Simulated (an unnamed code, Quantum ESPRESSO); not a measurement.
## Sr (Strontium): heat capacity C_V against temperature, fitted and tested on a withheld row

System: Sr (Strontium), 1 Sr in the cell, space group Fm-3m. Cell as run: a = 4.234, b = 4.234, c = 4.234 Å, angles 60.0, 60.0, 60.0°, 1 atoms.

Method: DFT PBE, scalar-relativistic, plane waves, PseudoDojo norm-conserving pseudopotentials (Quantum ESPRESSO 7.5). Settings shared by all rows: cutoff 56 Ry, 12×12×12 k-mesh, Gaussian occupations, smearing width 0.002 Ry, 4×4×4 q-mesh, acoustic sum rule “crystal”, DOS mesh 13×13×13. λ is 0.12 by Gaussian broadening on the dense mesh and 0.13 by the unnamed code's sums without a broadening; neither is converged in the meshes. These are harmonic frequencies at zero temperature: anharmonic shifts and linewidths and thermal expansion are left out. The relaxation ran at 56 Ry, under the 68 Ry recommended for these files; the stress of so short a basis can leave the cell about one per cent too small. The cutoff lies under the value recommended for these files.

Harmonic thermodynamic functions per atom, summed over the density of states scaled to three modes an atom; melting is ignored.

Results; the value marked ? is withheld:

| temperature (K) | heat capacity C_V (J/mol-atom/K) |
| --- | --- |
| 0 | 0.00 |
| 50 | 17.81 |
| 100 | 22.81 |
| 200 | ? |
| 300 | 24.69 |
| 400 | 24.80 |
| 500 | 24.85 |
| 600 | 24.88 |
| 700 | 24.90 |
| 800 | 24.91 |
| 900 | 24.92 |
| 1000 | 24.92 |

**Question.** What heat capacity C_V should the row at temperature = 200 K hold? Fit a suitable law to the other rows.

**Law.** At high temperature the harmonic heat capacity approaches 3R as C_V = 3R (1 − Θ²/20T² + b/T⁴), a parabola in 1/T², with Θ the second-moment Debye temperature. Only rows above 0.85 × 3R are used. In symbols, C_V = c0 + c1 w + c2 w², w = 10⁴/T², with heat capacity C_V in J/mol-atom/K.

**Fit.** Least squares on 9 rows gives c0 = 24.9457, c1 = -2.3327 and c2 = 0.19705.

| temperature (K) | w | computed | fit | computed − fit |
| --- | --- | --- | --- | --- |
| 100 | 1 | 22.81 | 22.810 | 0.000 |
| 300 | 0.11111 | 24.69 | 24.689 | 0.001 |
| 400 | 0.0625 | 24.80 | 24.801 | -0.001 |
| 500 | 0.04 | 24.85 | 24.853 | -0.003 |
| 600 | 0.027778 | 24.88 | 24.881 | -0.001 |
| 700 | 0.020408 | 24.90 | 24.898 | 0.002 |
| 800 | 0.015625 | 24.91 | 24.909 | 0.001 |
| 900 | 0.012346 | 24.92 | 24.917 | 0.003 |
| 1000 | 0.01 | 24.92 | 24.922 | -0.002 |

The intercept, 24.95, stands against 3R = 24.94 J/(mol K). From the linear term, Θ = √(−20 × 10⁴ c1 / c0) = 137 K.

**Prediction.** At temperature = 200 K, w = 0.25, so the law predicts 24.375 J/mol-atom/K. The computed value is 24.38 J/mol-atom/K, within one unit of its last digit of the prediction. The row lies between fitted rows, so this is an interpolation. The miss is of the size of the rounding of the printed values.

Measured cost of this study's runs, whether or not they are used above (PBE, Sr, 1 atom, k-mesh 12×12×12, cutoff 56 Ry, q-mesh 4×4×4), on shared hosts:

| program | run | hardware | wall time |
| --- | --- | --- | --- |
| Quantum ESPRESSO's ph.x | phonons by linear response | 4 MPI ranks of Intel Xeon at 2.70GHz | 36 min |
| Quantum ESPRESSO's matdyn.x | phonon density of states, Eliashberg function | 1 thread of Intel Xeon at 2.70GHz | 7.1 s |

Each time is that of one step. Some steps read the files of earlier runs, which need not all be listed here.

[Hosts, paths, dates, database ids (printed as entryN), source tags and the programs' standing remarks are cut or masked in the printed files.]
